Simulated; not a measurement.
# The (001) face of As (6-atom slab): surface electronic structure, part 3 of 3

Wanted: the bands by layer, the work function or ionisation potential, and valence spectra of the (001) face of As (6-atom slab).

DFT, PBE, plane-wave PAW, default files, scalar-relativistic.

So far, work function, upper face (eV): step 3 (relaxation) 4.30.

The database entry behind the starting cell differs from later determinations by our own check (old inner coordinate), so it need not match the best structure at ambient conditions.

**4. Bands by layer (continued)**

Shapes are the site's partial DOS without matrix elements, which overweights lines from ligand s bands. Table of intensity by emission energy less the core level's binding energy, zero at the Fermi level; read off at these points; values in % of the unpolarised maximum:

| emission energy less the core level's binding energy (eV) | As K-beta valence | As K-beta valence, E along x | As K-beta valence, E along y | As K-beta valence, E along z | As L3-N1 |
| --- | --- | --- | --- | --- | --- |
| -16.0 | 3.89 | 3.92 | 3.92 | 3.80 | 16.7 |
| -15.0 | 5.75 | 5.82 | 5.82 | 5.61 | 33.9 |
| -14.0 | 8.53 | 8.80 | 8.80 | 8.00 | 65.9 |
| -13.0 | 11.2 | 12.0 | 12.0 | 9.45 | 92.5 |
| -12.0 | 12.6 | 14.1 | 14.1 | 9.61 | 94.0 |
| -11.0 | 13.8 | 15.6 | 15.6 | 10.3 | 84.4 |
| -10.0 | 15.9 | 17.1 | 17.1 | 13.4 | 99.4 |
| -9.0 | 17.0 | 17.0 | 17.0 | 17.1 | 86.1 |
| -8.0 | 18.8 | 18.3 | 18.3 | 19.6 | 53.4 |
| -7.0 | 25.6 | 25.6 | 25.6 | 25.7 | 28.9 |
| -6.0 | 43.6 | 44.4 | 44.4 | 42.0 | 17.2 |
| -5.0 | 69.2 | 70.6 | 70.6 | 66.3 | 16.3 |
| -4.0 | 91.7 | 92.1 | 92.1 | 90.8 | 19.0 |
| -3.4 | 99.3 | 97.2 | 97.2 | 104 | 21.4 |
| -3.2 | 100.0 | 96.6 | 96.6 | 107 | 21.7 |
| -3.0 | 99.5 | 94.6 | 94.6 | 109 | 21.9 |
| -2.4 | 92.2 | 82.3 | 82.3 | 112 | 22.4 |
| -2.0 | 83.6 | 70.9 | 70.9 | 109 | 22.4 |
| -1.0 | 55.2 | 42.6 | 42.6 | 80.3 | 17.4 |
| 0.0 | 30.4 | 23.4 | 23.4 | 44.0 | 8.32 |
| 1.0 | 16.3 | 13.2 | 13.2 | 22.4 | 3.56 |

Window up to 3.5 eV. Shell moments, by row:

| element | shell | occupied states an atom | centre of occupied part (eV) | rms width of occupied part (eV) | centre up to the window's top (eV) | rms width up to the window's top (eV) |
| --- | --- | --- | --- | --- | --- | --- |
| As | 4s | 1.811 | -10.23 | 3.303 | -9.331 | 4.467 |
| As | 4p | 3.15 | -4.243 | 2.94 | -1.767 | 3.865 |

The broadened DOS, unweighted empty DOS by E, zero at the Fermi level; read off at these points:

| E (eV) | broadened DOS, unweighted empty DOS (states/eV/cell) |
| --- | --- |
| -0.93 | 9.2e-6 |
| -0.82 | 6.8e-5 |
| -0.62 | 0.00198 |
| -0.53 | 0.00787 |
| -0.42 | 0.0256 |
| -0.23 | 0.153 |
| -0.12 | 0.288 |
| -0.03 | 0.467 |
| 0.07 | 0.671 |
| 0.28 | 1.09 |
| 0.38 | 1.30 |
| 0.47 | 1.52 |
| 0.68 | 2.18 |
| 0.78 | 2.78 |
| 0.88 | 3.53 |
| 1.07 | 4.94 |
| 1.18 | 5.32 |
| 1.27 | 5.47 |
| 1.48 | 5.35 |
| 1.57 | 5.20 |
| 1.68 | 5.06 |
| 1.88 | 4.86 |
| 1.98 | 4.75 |
| 2.08 | 4.60 |
| 2.17 | 4.45 |
| 2.38 | 4.46 |
| 2.48 | 4.67 |
| 2.58 | 4.97 |
| 2.77 | 5.56 |
| 2.88 | 5.74 |

The spectra weight each projected shell by its atomic cross section (Dirac–Hartree–Slater) and angular factor, for unpolarised light with the analyser at 54.7° from the beam. Broadening, on top of any smearing of the DOS itself: a Gaussian of 0.15 eV and a Lorentzian of 0.1 eV plus 0.08 times the binding energy (full widths), Fermi edge at 77 K. Each atom is damped by exp[−depth/(λ cos θ)], θ = 0° from the normal, λ from the universal curve. Curves are cut 10 eV under the photon energy, above any shell that the free atom's threshold puts out of reach, or at the lower edge of the window: 11.2 eV at 21.2 eV, 16.6 eV at 60 eV, 16.6 eV at 100 eV, 16.6 eV at 1486.7 eV and 16.6 eV at 5950 eV. Dipole terms alone, which is rough above 3 keV; no background, satellites or final-state effects.

How the area divides among the shells (%):

| shell | 21.2 eV | 60 eV | 100 eV | 1486.7 eV | 5950 eV |
| --- | --- | --- | --- | --- | --- |
| As 4s | 0.2 | 59.2 | 60.1 | 49.9 | 69.8 |
| As 4p | 99.8 | 40.8 | 39.9 | 50.1 | 30.2 |

Regions along c: top from 14.0 to 20.5 Å, middle from 10.3 to 14.0 Å.

States with weight above 0.08 nearest the zero at K of the zone, within the window kept, -7.9 to 2.9 eV (levels that the program groups as degenerate share a row):

| E (eV) | weight, total | weight, top | weight, middle |
| --- | --- | --- | --- |
| -5.89 | 1.00 | 0.06 | 0.88 |
| -5.47 | 2.00 | 0.89 | 0.21 |
| -3.59 | 2.00 | 0.54 | 0.93 |
| -3.52 | 1.00 | 0.41 | 0.17 |
| -2.72 | 1.00 | 0.41 | 0.17 |
| -2.64 | 2.00 | 0.69 | 0.62 |
| 1.26 | 2.00 | 0.77 | 0.47 |
| 1.50 | 1.00 | 0.23 | 0.55 |

States with weight above 0.08 nearest the zero at Γ of the zone, within the window kept, -7.9 to 2.9 eV (levels that the program groups as degenerate share a row):

| E (eV) | weight, total | weight, top | weight, middle |
| --- | --- | --- | --- |
| -2.03 | 2.00 | 0.05 | 1.90 |
| -1.64 | 2.00 | 0.98 | 0.03 |
| -1.61 | 2.00 | 0.96 | 0.08 |
| -1.29 | 1.00 | 0.29 | 0.42 |
| -0.30 | 1.00 | 0.46 | 0.07 |
| -0.27 | 1.00 | 0.40 | 0.20 |
| 1.24 | 2.00 | 0.43 | 1.14 |
| 1.41 | 1.00 | 0.27 | 0.46 |
| 1.72 | 1.00 | 0.27 | 0.46 |
| 1.89 | 2.00 | 0.97 | 0.05 |

States with weight above 0.08 nearest the zero at M of the zone, within the window kept, -7.9 to 2.9 eV (levels that the program groups as degenerate share a row):

| E (eV) | weight, total | weight, top | weight, middle |
| --- | --- | --- | --- |
| -3.27 | 1.00 | 0.49 | 0.01 |
| -3.04 | 1.00 | 0.38 | 0.24 |
| -2.58 | 1.00 | 0.40 | 0.21 |
| -1.47 | 1.00 | 0.34 | 0.32 |
| 0.07 | 1.00 | 0.33 | 0.33 |
| 1.04 | 1.00 | 0.31 | 0.37 |
| 1.23 | 1.00 | 0.43 | 0.15 |
| 1.46 | 1.00 | 0.23 | 0.54 |
| 2.06 | 1.00 | 0.26 | 0.47 |
| 2.71 | 1.00 | 0.45 | 0.10 |

The largest force component on a free atom is 0.002 eV/Å, so the atoms are at rest for these settings too. At the Fermi level the DOS is 1.11 states/eV a cell, and on the broadened curves As 4p holds 79 % of the total there.

**5. Outcome**

| Item | Value |
| --- | --- |
| work function | 4.30 eV |
| states held at the top | -1.61 eV at Γ (48 % on each face); -1.64 eV at Γ (49 % on each face); 1.89 eV at Γ (49 % on each face) |

**Reading.** The Fermi level of the (001) face of As (6-atom slab) lies 4.30 eV below the vacuum. 3 levels of weight over 0.3 between −3.0 and 2.9 eV at the labelled points keep to the outer layers (over 36 % in the top region, under 6 % in the middle), as surface states do (in so thin a slab a quantum-well level with a node in the middle can look the same); of these the nearest to the zero is at -1.61 eV (Γ). At 21.2 eV the valence spectrum has its highest listed peaks within 10.8 eV at 2.1 eV (As 4p), 3.2 eV (As 4p) and 5.3 eV (As 4p). At 1486.7 eV the valence spectrum has its highest listed peaks within 16.2 eV at 2.1 eV (As 4p), 3.2 eV (As 4p), 5.3 eV (As 4p), 9.8 eV (As 4s) and 12.4 eV (As 4s). The shell named is the one with most of the intensity, cross sections included, not always the one with most states there. In the main run, from 1486.7 eV towards hard X-rays the As 4s share grows by 20 points, as its cross section falls more slowly with photon energy than those of the shells it gains on. Small or evenly spaced maxima in the DOS and spectra can be ripples of the k-mesh or the slab's few quantum-well levels. The slab's own atoms span 8.7 Å, so bulk bands appear as a few quantum-well levels, and states of the two faces can mix.

Measured cost of the runs behind these results (PBE, As, cutoff 420 eV), all on 4 threads of Intel Xeon Platinum 8581C at 2.10GHz (Emerald Rapids), shared host:

| run | atoms | k-mesh | dense mesh | wall time |
| --- | --- | --- | --- | --- |
| SCF, fields at the nuclei and DOS | 2 | 12×12×12 | 18×18×18 | 4.5 s |
| relaxation of atoms | 6 | 12×12×1 | – | 7.6 s |
| SCF, states at listed k-points, fields at the nuclei and DOS | 6 | 12×12×1 | – | 6.5 s |

[Hosts, paths, dates, database ids (printed as entryN), source tags and the programs' standing remarks are cut or masked in the printed files.]

[Maps of the electrostatic potential energy from the program leave out the sawtooth potential of an applied field or a dipole correction, so their vacuum need not be flat; work functions include it.]
